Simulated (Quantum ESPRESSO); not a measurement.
# Band extrema and thermoelectric coefficients of CsH, part 3 of 5

Aim: where do the bands of CsH have their extrema, how heavy are electrons and holes, and what Seebeck coefficient follows?

Quantum ESPRESSO 7.5; DFT LDA, scalar-relativistic, plane waves, GBRV ultrasoft pseudopotentials.

So far, gap on the ground-state mesh (eV): step 2 (a first look on a coarse mesh) 2.30; step 3 (relaxing cell and atoms, occupations fixed, SCF threshold …) 2.43. The relaxed cell has a = 3.630 Å (conventional setting).

## Step 4: Ground state

The self-consistent density of the unstrained cell, on which its band runs build.

Input file scf.in:

```
 &control
    calculation='scf',
    prefix='x',
    outdir='./tmp',
    pseudo_dir='./pseudo',
    tprnfor=.true.,
    tstress=.true.,
 /
 &system
    ibrav=0,
    nat=2,
    ntyp=2,
    ecutwfc=40.0,
    ecutrho=240.0,
    occupations='fixed',
    nbnd=7,
 /
 &electrons
    conv_thr=1.0d-12,
    mixing_beta=0.7,
    electron_maxstep=100,
 /
ATOMIC_SPECIES
 Cs    132.9055  Cs.upf
 H       1.0080  H.upf
CELL_PARAMETERS angstrom
     3.630002168    0.000000000    0.000000000
     0.000000000    3.630002168    0.000000000
     0.000000000    0.000000000    3.630002168
ATOMIC_POSITIONS crystal
 Cs     0.000000000   0.000000000   0.000000000
 H      0.500000000   0.500000000   0.500000000
K_POINTS automatic
 6 6 6 0 0 0
```

On the command line:

```sh
$ OMP_NUM_THREADS=1 mpirun -n 4 pw.x -nk 4 -in scf.in > scf.out
```

Log:

```text
[banner, memory and clock lines left out]
Program PWSCF v.7.5

     Message from routine setup:
     using ibrav=0 with symmetry is DISCOURAGED, use correct ibrav instead

     G-vector sticks info

     bravais-lattice index     =            0
     lattice parameter (alat)  =       6.8597  a.u.
     unit-cell volume          =     322.7879 (a.u.)^3
     number of atoms/cell      =            2
     number of atomic types    =            2
     number of electrons       =        10.00
     number of Kohn-Sham states=            7
     kinetic-energy cutoff     =      40.0000  Ry
     charge density cutoff     =     240.0000  Ry
     scf convergence threshold =      1.0E-12
     mixing beta               =       0.7000
     number of iterations used =            8  plain     mixing
     Exchange-correlation=  SLA  PZ   NOGX NOGC
                           (   1   1   0   0   0   0   0)

     celldm(1)=   6.859710  celldm(2)=   0.000000  celldm(3)=   0.000000
     celldm(4)=   0.000000  celldm(5)=   0.000000  celldm(6)=   0.000000

     crystal axes: (cart. coord. in units of alat)
               a(1) = (   1.000000   0.000000   0.000000 )
               a(2) = (   0.000000   1.000000   0.000000 )
               a(3) = (   0.000000   0.000000   1.000000 )

     reciprocal axes: (cart. coord. in units 2 pi/alat)
               b(1) = (  1.000000  0.000000  0.000000 )
               b(2) = (  0.000000  1.000000  0.000000 )
               b(3) = (  0.000000  0.000000  1.000000 )

     PseudoPot. # 1 for Cs read from file:
     ./pseudo/Cs.upf
     Pseudo is Ultrasoft + core correction, Zval =  9.0
     Using radial grid of  905 points,  6 beta functions with:
                l(1) =   0
                l(2) =   0
                l(3) =   1
                l(4) =   1
                l(5) =   2
                l(6) =   2
     Q(r) pseudized with  6 coefficients,  rinner =    1.500   1.500   1.500
                                                       1.500   1.500

     PseudoPot. # 2 for H  read from file:
     ./pseudo/H.upf
     Pseudo is Ultrasoft, Zval =  1.0
     Using radial grid of  615 points,  2 beta functions with:
                l(1) =   0
                l(2) =   0
     Q(r) pseudized with  8 coefficients,  rinner =    0.700

     atomic species   valence    mass     pseudopotential
     Cs                9.00   132.90550     Cs( 1.00)
     H                 1.00     1.00800     H ( 1.00)

     48 Sym. Ops., with inversion, found

   Cartesian axes

     site n.     atom                  positions (alat units)
         1        Cs     tau(   1) = (   0.0000000   0.0000000   0.0000000  )
         2        H      tau(   2) = (   0.5000000   0.5000000   0.5000000  )

     number of k points=    20
                       cart. coord. in units 2pi/alat
        k(    1) = (   0.0000000   0.0000000   0.0000000), wk =   0.0092593
        k(    2) = (   0.0000000   0.0000000   0.1666667), wk =   0.0555556
        k(    3) = (   0.0000000   0.0000000   0.3333333), wk =   0.0555556
        k(    4) = (   0.0000000   0.0000000  -0.5000000), wk =   0.0277778
        k(    5) = (   0.0000000   0.1666667   0.1666667), wk =   0.1111111
        k(    6) = (   0.0000000   0.1666667   0.3333333), wk =   0.2222222
        k(    7) = (   0.0000000   0.1666667  -0.5000000), wk =   0.1111111
        k(    8) = (   0.0000000   0.3333333   0.3333333), wk =   0.1111111
        k(    9) = (   0.0000000   0.3333333  -0.5000000), wk =   0.1111111
        k(   10) = (   0.0000000  -0.5000000  -0.5000000), wk =   0.0277778
        k(   11) = (   0.1666667   0.1666667   0.1666667), wk =   0.0740741
        k(   12) = (   0.1666667   0.1666667   0.3333333), wk =   0.2222222
        k(   13) = (   0.1666667   0.1666667  -0.5000000), wk =   0.1111111
        k(   14) = (   0.1666667   0.3333333   0.3333333), wk =   0.2222222
        k(   15) = (   0.1666667   0.3333333  -0.5000000), wk =   0.2222222
        k(   16) = (   0.1666667  -0.5000000  -0.5000000), wk =   0.0555556
        k(   17) = (   0.3333333   0.3333333   0.3333333), wk =   0.0740741
        k(   18) = (   0.3333333   0.3333333  -0.5000000), wk =   0.1111111
        k(   19) = (   0.3333333  -0.5000000  -0.5000000), wk =   0.0555556
        k(   20) = (  -0.5000000  -0.5000000  -0.5000000), wk =   0.0092593

     Dense  grid:    20341 G-vectors     FFT dimensions: (  36,  36,  36)

     Smooth grid:    11067 G-vectors     FFT dimensions: (  27,  27,  27)

     Initial potential from superposition of free atoms

     starting charge       9.9682, renormalised to      10.0000
     Starting wfcs are   14 randomized atomic wfcs

     per-process dynamical memory:    18.0 Mb

     Self-consistent Calculation

     iteration #  1     ecut=    40.00 Ry     beta= 0.70
     Davidson diagonalization with overlap
     ethr =  1.00E-02,  avg # of iterations =  2.5

     total energy              =     -64.17415758 Ry
     estimated scf accuracy    <       0.13990196 Ry

     iteration #  2     ecut=    40.00 Ry     beta= 0.70
     Davidson diagonalization with overlap
     ethr =  1.40E-03,  avg # of iterations =  2.5

     total energy              =     -64.21172075 Ry
     estimated scf accuracy    <       0.01126699 Ry

     iteration #  3     ecut=    40.00 Ry     beta= 0.70
     Davidson diagonalization with overlap
     ethr =  1.13E-04,  avg # of iterations =  2.2

     total energy              =     -64.21348728 Ry
     estimated scf accuracy    <       0.00019075 Ry

     iteration #  4     ecut=    40.00 Ry     beta= 0.70
     Davidson diagonalization with overlap
     ethr =  1.91E-06,  avg # of iterations =  4.9

     total energy              =     -64.21355920 Ry
     estimated scf accuracy    <       0.00005788 Ry

     iteration #  5     ecut=    40.00 Ry     beta= 0.70
     Davidson diagonalization with overlap
     ethr =  5.79E-07,  avg # of iterations =  2.6

     total energy              =     -64.21357335 Ry
     estimated scf accuracy    <       0.00000046 Ry

     iteration #  6     ecut=    40.00 Ry     beta= 0.70
     Davidson diagonalization with overlap
     ethr =  4.62E-09,  avg # of iterations =  5.7

     total energy              =     -64.21357488 Ry
     estimated scf accuracy    <       0.00000007 Ry

     iteration #  7     ecut=    40.00 Ry     beta= 0.70
     Davidson diagonalization with overlap
     ethr =  7.22E-10,  avg # of iterations =  2.4

     total energy              =     -64.21357489 Ry
     estimated scf accuracy    <          3.6E-09 Ry

     iteration #  8     ecut=    40.00 Ry     beta= 0.70
     Davidson diagonalization with overlap
     ethr =  3.64E-11,  avg # of iterations =  3.8

     total energy              =     -64.21357489 Ry
     estimated scf accuracy    <          4.6E-10 Ry

     iteration #  9     ecut=    40.00 Ry     beta= 0.70
     Davidson diagonalization with overlap
     ethr =  4.64E-12,  avg # of iterations =  2.9

     total energy              =     -64.21357489 Ry
     estimated scf accuracy    <          9.9E-12 Ry

     iteration # 10     ecut=    40.00 Ry     beta= 0.70
     Davidson diagonalization with overlap
     ethr =  1.00E-13,  avg # of iterations =  4.3

     total energy              =     -64.21357489 Ry
     estimated scf accuracy    <          2.1E-12 Ry

     iteration # 11     ecut=    40.00 Ry     beta= 0.70
     Davidson diagonalization with overlap
     ethr =  1.00E-13,  avg # of iterations =  1.4

     End of self-consistent calculation

          k = 0.0000 0.0000 0.0000 (  1357 PWs)   bands (ev):

   -16.4097  -2.0682  -2.0682  -2.0682   3.2509   8.5542   8.5542

          k = 0.0000 0.0000 0.1667 (  1362 PWs)   bands (ev):

   -16.3472  -2.7496  -2.0103  -2.0103   3.7763   8.7401   9.2235

          k = 0.0000 0.0000 0.3333 (  1366 PWs)   bands (ev):

   -16.2170  -3.8200  -1.8905  -1.8905   4.7533   8.9318   9.1916

          k = 0.0000 0.0000-0.5000 (  1406 PWs)   bands (ev):

   -16.1489  -4.2724  -1.8284  -1.8284   5.3969   8.1102   9.4825

          k = 0.0000 0.1667 0.1667 (  1366 PWs)   bands (ev):

   -16.2855  -2.7463  -2.5870  -1.9536   4.1709   9.0550   9.8291

          k = 0.0000 0.1667 0.3333 (  1370 PWs)   bands (ev):

   -16.1570  -3.7193  -2.4918  -1.8365   4.7613   8.9664  10.1960

          k = 0.0000 0.1667-0.5000 (  1386 PWs)   bands (ev):

   -16.0899  -4.1624  -2.4059  -1.7759   5.0165   8.7248  10.3222

          k = 0.0000 0.3333 0.3333 (  1380 PWs)   bands (ev):

   -16.0322  -3.5514  -3.4322  -1.7253   4.4673   9.1516  11.6301

          k = 0.0000 0.3333-0.5000 (  1370 PWs)   bands (ev):

   -15.9671  -3.9227  -3.3705  -1.6679   4.2285   9.5278  11.3627

          k = 0.0000-0.5000-0.5000 (  1372 PWs)   bands (ev):

   -15.9031  -3.7909  -3.7909  -1.6122   3.8317  10.0010  12.3211

          k = 0.1667 0.1667 0.1667 (  1376 PWs)   bands (ev):

   -16.2246  -2.7253  -2.5204  -2.5204   4.4470   9.9498   9.9498

          k = 0.1667 0.1667 0.3333 (  1373 PWs)   bands (ev):

   -16.0976  -3.6232  -2.4666  -2.3816   4.7671   9.8792  10.1258

          k = 0.1667 0.1667-0.5000 (  1394 PWs)   bands (ev):

   -16.0314  -4.0582  -2.3757  -2.3091   4.8551   9.5615   9.9944

          k = 0.1667 0.3333 0.3333 (  1387 PWs)   bands (ev):

   -15.9741  -3.4621  -3.3548  -2.2824   4.5638   9.5849  10.5891

          k = 0.1667 0.3333-0.5000 (  1380 PWs)   bands (ev):

   -15.9097  -3.8328  -3.2946  -2.2102   4.3824   9.6392  10.1649

          k = 0.1667-0.5000-0.5000 (  1388 PWs)   bands (ev):

   -15.8464  -3.7098  -3.7098  -2.1428   4.0879  10.1826  10.1826

          k = 0.3333 0.3333 0.3333 (  1409 PWs)   bands (ev):

   -15.8534  -3.3003  -3.1919  -3.1919   4.6811   8.9761   8.9761

          k = 0.3333 0.3333-0.5000 (  1388 PWs)   bands (ev):

   -15.7905  -3.6412  -3.1598  -3.1059   4.6816   8.3807   9.0047

          k = 0.3333-0.5000-0.5000 (  1388 PWs)   bands (ev):

   -15.7285  -3.5386  -3.5386  -3.0481   4.7918   8.4456   8.4456

          k =-0.5000-0.5000-0.5000 (  1376 PWs)   bands (ev):

   -15.6672  -3.4478  -3.4478  -3.4478   5.3968   7.8230   7.8230

     highest occupied, lowest unoccupied level (ev):     5.3969    7.8230

!    total energy              =     -64.21357489 Ry
     estimated scf accuracy    <          1.1E-13 Ry

     The total energy is the sum of the following terms:
     one-electron contribution =      -2.18919235 Ry
     hartree contribution      =       4.88920322 Ry
     xc contribution           =     -30.89263978 Ry
     ewald contribution        =     -36.02094598 Ry

     convergence has been achieved in  11 iterations

     Forces acting on atoms (cartesian axes, Ry/au):

     atom    1 type  1   force =     0.00000000    0.00000000    0.00000000
     atom    2 type  2   force =     0.00000000    0.00000000    0.00000000

     Total force =     0.000000     Total SCF correction =     0.000000

     Computing stress (Cartesian axis) and pressure

          total   stress  (Ry/bohr**3)                   (kbar)     P=        0.01
   0.00000004   0.00000000   0.00000000            0.01        0.00        0.00
   0.00000000   0.00000004   0.00000000            0.00        0.01        0.00
   0.00000000   0.00000000   0.00000004            0.00        0.00        0.01

     XML data file, charge density, pseudopotentials, collected wavefunctions
```

Elapsed: 2.2 s, on 4 MPI ranks of Arm Neoverse V1, shared host; peak memory 0.08 GiB; 8.6 s of CPU time.

At this level the gap is 2.43 eV on the k-mesh of the self-consistent run, which can miss the band edges.

## Step 5: Band mesh and path

Transport needs the bands over the whole zone. They are solved at fixed density on 18×18×18 points, with empty bands.

Input file nscf.in:

```
 &control
  verbosity = 'high'
    calculation='nscf',
    prefix='x',
    outdir='./tmp',
    pseudo_dir='./pseudo',
 /
 &system
  nbnd = 13
    ibrav=0,
    nat=2,
    ntyp=2,
    ecutwfc=40.0,
    ecutrho=240.0,
    occupations='fixed',
 /
 &electrons
  diago_full_acc = .true.
  diago_thr_init = 1.0d-9
    conv_thr=1.0d-12,
    mixing_beta=0.7,
    electron_maxstep=100,
 /
ATOMIC_SPECIES
 Cs    132.9055  Cs.upf
 H       1.0080  H.upf
CELL_PARAMETERS angstrom
     3.630002168    0.000000000    0.000000000
     0.000000000    3.630002168    0.000000000
     0.000000000    0.000000000    3.630002168
ATOMIC_POSITIONS crystal
 Cs     0.000000000   0.000000000   0.000000000
 H      0.500000000   0.500000000   0.500000000
K_POINTS automatic
 18 18 18 0 0 0
```

On the command line:

```sh
$ OMP_NUM_THREADS=1 mpirun -n 4 pw.x -nk 4 -in nscf.in > nscf.out
```

Log:

```text
[banner, memory and clock lines left out]
Program PWSCF v.7.5

     Atomic positions and unit cell read from directory:
     ./tmp/x.save/

     Message from routine setup:
     using ibrav=0 with symmetry is DISCOURAGED, use correct ibrav instead

     G-vector sticks info

     bravais-lattice index     =            0
     lattice parameter (alat)  =       6.8597  a.u.
     unit-cell volume          =     322.7879 (a.u.)^3
     number of atoms/cell      =            2
     number of atomic types    =            2
     number of electrons       =        10.00
     number of Kohn-Sham states=           13
     kinetic-energy cutoff     =      40.0000  Ry
     charge density cutoff     =     240.0000  Ry
     Exchange-correlation=  SLA  PZ   NOGX NOGC
                           (   1   1   0   0   0   0   0)

     celldm(1)=   6.859710  celldm(2)=   0.000000  celldm(3)=   0.000000
     celldm(4)=   0.000000  celldm(5)=   0.000000  celldm(6)=   0.000000

     crystal axes: (cart. coord. in units of alat)
               a(1) = (   1.000000   0.000000   0.000000 )
               a(2) = (   0.000000   1.000000   0.000000 )
               a(3) = (   0.000000   0.000000   1.000000 )

     reciprocal axes: (cart. coord. in units 2 pi/alat)
               b(1) = (  1.000000  0.000000  0.000000 )
               b(2) = (  0.000000  1.000000  0.000000 )
               b(3) = (  0.000000  0.000000  1.000000 )

     PseudoPot. # 1 for Cs read from file:
     ./pseudo/Cs.upf
     Pseudo is Ultrasoft + core correction, Zval =  9.0
     Using radial grid of  905 points,  6 beta functions with:
                l(1) =   0
                l(2) =   0
                l(3) =   1
                l(4) =   1
                l(5) =   2
                l(6) =   2
     Q(r) pseudized with  6 coefficients,  rinner =    1.500   1.500   1.500
                                                       1.500   1.500

     PseudoPot. # 2 for H  read from file:
     ./pseudo/H.upf
     Pseudo is Ultrasoft, Zval =  1.0
     Using radial grid of  615 points,  2 beta functions with:
                l(1) =   0
                l(2) =   0
     Q(r) pseudized with  8 coefficients,  rinner =    0.700

     atomic species   valence    mass     pseudopotential
     Cs                9.00   132.90550     Cs( 1.00)
     H                 1.00     1.00800     H ( 1.00)

     48 Sym. Ops., with inversion, found

   Cartesian axes

     site n.     atom                  positions (alat units)
         1        Cs     tau(   1) = (   0.0000000   0.0000000   0.0000000  )
         2        H      tau(   2) = (   0.5000000   0.5000000   0.5000000  )

   Crystallographic axes

     site n.     atom                  positions (cryst. coord.)
         1        Cs     tau(   1) = (  0.0000000  0.0000000  0.0000000  )
         2        H      tau(   2) = (  0.5000000  0.5000000  0.5000000  )

     number of k points=   220
                       cart. coord. in units 2pi/alat
        k(    1) = (   0.0000000   0.0000000   0.0000000), wk =   0.0003429
        k(    2) = (   0.0000000   0.0000000   0.0555556), wk =   0.0020576
        k(    3) = (   0.0000000   0.0000000   0.1111111), wk =   0.0020576
        k(    4) = (   0.0000000   0.0000000   0.1666667), wk =   0.0020576
        k(    5) = (   0.0000000   0.0000000   0.2222222), wk =   0.0020576
        k(    6) = (   0.0000000   0.0000000   0.2777778), wk =   0.0020576
        [...]

                       cryst. coord.
        k(    1) = (   0.0000000   0.0000000   0.0000000), wk =   0.0003429
        k(    2) = (   0.0000000   0.0000000   0.0555556), wk =   0.0020576
        k(    3) = (   0.0000000   0.0000000   0.1111111), wk =   0.0020576
        k(    4) = (   0.0000000   0.0000000   0.1666667), wk =   0.0020576
        k(    5) = (   0.0000000   0.0000000   0.2222222), wk =   0.0020576
        k(    6) = (   0.0000000   0.0000000   0.2777778), wk =   0.0020576
        [...]

     Dense  grid:    20341 G-vectors     FFT dimensions: (  36,  36,  36)

     Smooth grid:    11067 G-vectors     FFT dimensions: (  27,  27,  27)

     Dynamical RAM for                 wfc:       0.27 MB

     Dynamical RAM for     wfc (w. buffer):       0.27 MB

     Dynamical RAM for           str. fact:       0.62 MB

     Dynamical RAM for           local pot:       0.00 MB

     Dynamical RAM for          nlocal pot:       0.42 MB

     Dynamical RAM for                qrad:       2.49 MB

     Dynamical RAM for          rho,v,vnew:       2.00 MB

     Dynamical RAM for           G-vectors:       1.25 MB

     Dynamical RAM for          h,s,v(r/c):       0.03 MB

     Dynamical RAM for          <psi|beta>:       0.00 MB

     Dynamical RAM for                 psi:       0.55 MB

     Dynamical RAM for                hpsi:       0.55 MB

     Dynamical RAM for                spsi:       0.55 MB

     Dynamical RAM for      wfcinit/wfcrot:       0.55 MB

     Dynamical RAM for           addusdens:      14.74 MB

     The potential is recalculated from file :
     ./tmp/x.save/charge-density

     Starting wfcs are   14 randomized atomic wfcs

     Band Structure Calculation
     Davidson diagonalization with overlap

     Computing kpt #:     1  of    55 on this pool

     Computing kpt #:     2  of    55 on this pool

     Computing kpt #:     3  of    55 on this pool

     Computing kpt #:     4  of    55 on this pool

     Computing kpt #:     5  of    55 on this pool

     Computing kpt #:     6  of    55 on this pool

     Computing kpt #:     7  of    55 on this pool

     Computing kpt #:     8  of    55 on this pool

     Computing kpt #:     9  of    55 on this pool

     Computing kpt #:    10  of    55 on this pool

     Computing kpt #:    11  of    55 on this pool

     Computing kpt #:    12  of    55 on this pool
     c_bands:  1 eigenvalues not converged

     Computing kpt #:    13  of    55 on this pool

     Computing kpt #:    14  of    55 on this pool

     Computing kpt #:    15  of    55 on this pool

     Computing kpt #:    16  of    55 on this pool

[...]
Computing kpt #:    48  of    55 on this pool

     Computing kpt #:    49  of    55 on this pool

     Computing kpt #:    50  of    55 on this pool

     Computing kpt #:    51  of    55 on this pool

     Computing kpt #:    52  of    55 on this pool

     Computing kpt #:    53  of    55 on this pool

     Computing kpt #:    54  of    55 on this pool

     Computing kpt #:    55  of    55 on this pool

     ethr =  1.00E-09,  avg # of iterations = 70.7

     End of band structure calculation

          k = 0.0000 0.0000 0.0000 (  1357 PWs)   bands (ev):

   -16.4097  -2.0682  -2.0682  -2.0682   3.2509   8.5542   8.5542  13.7322
    15.8659  15.8659  15.8659  16.0516  16.0516

          k = 0.0000 0.0000 0.0556 (  1361 PWs)   bands (ev):

   -16.4022  -2.1588  -2.0613  -2.0613   3.3202   8.5756   8.6493  13.5408
    15.2293  15.2293  15.8804  16.2192  16.6230

          k = 0.0000 0.0000 0.1111 (  1362 PWs)   bands (ev):

   -16.3806  -2.4052  -2.0413  -2.0413   3.5088   8.6386   8.9064  13.1322
    14.5116  14.5116  15.9229  16.5848  17.1412

          k = 0.0000 0.0000 0.1667 (  1362 PWs)   bands (ev):

   -16.3472  -2.7496  -2.0103  -2.0103   3.7763   8.7401   9.2235  12.7776
    13.8367  13.8367  15.9906  16.9810  17.1932

     [... levels at further points cut ...]
          k =-0.5000-0.5000-0.5000 (  1376 PWs)   bands (ev):

   -15.6672  -3.4479  -3.4479  -3.4479   5.3968   7.8230   7.8230   7.8230
    17.7101  17.9967  17.9967  17.9967  18.8820

     highest occupied, lowest unoccupied level (ev):     5.3969    7.8230

     XML data file, pseudopotentials, collected wavefunctions
```

It took 22 s on 4 MPI ranks; peak memory 0.08 GiB.

This step gave:

| Property | Result |
| --- | --- |
| gap on the band mesh | 2.426 eV |

(Continued in part 4 of 5.)

[Launcher and loader lines and one remark on files are left out of these logs.]

[Logs are printed without paths, hosts, clocks, repeated set-up lines and the standing remarks that a program may print on its own settings, such as how far it seeks lower states.]

[Hosts, paths, dates, database ids (printed as entryN), source tags and the programs' standing remarks are cut or masked in the printed files.]
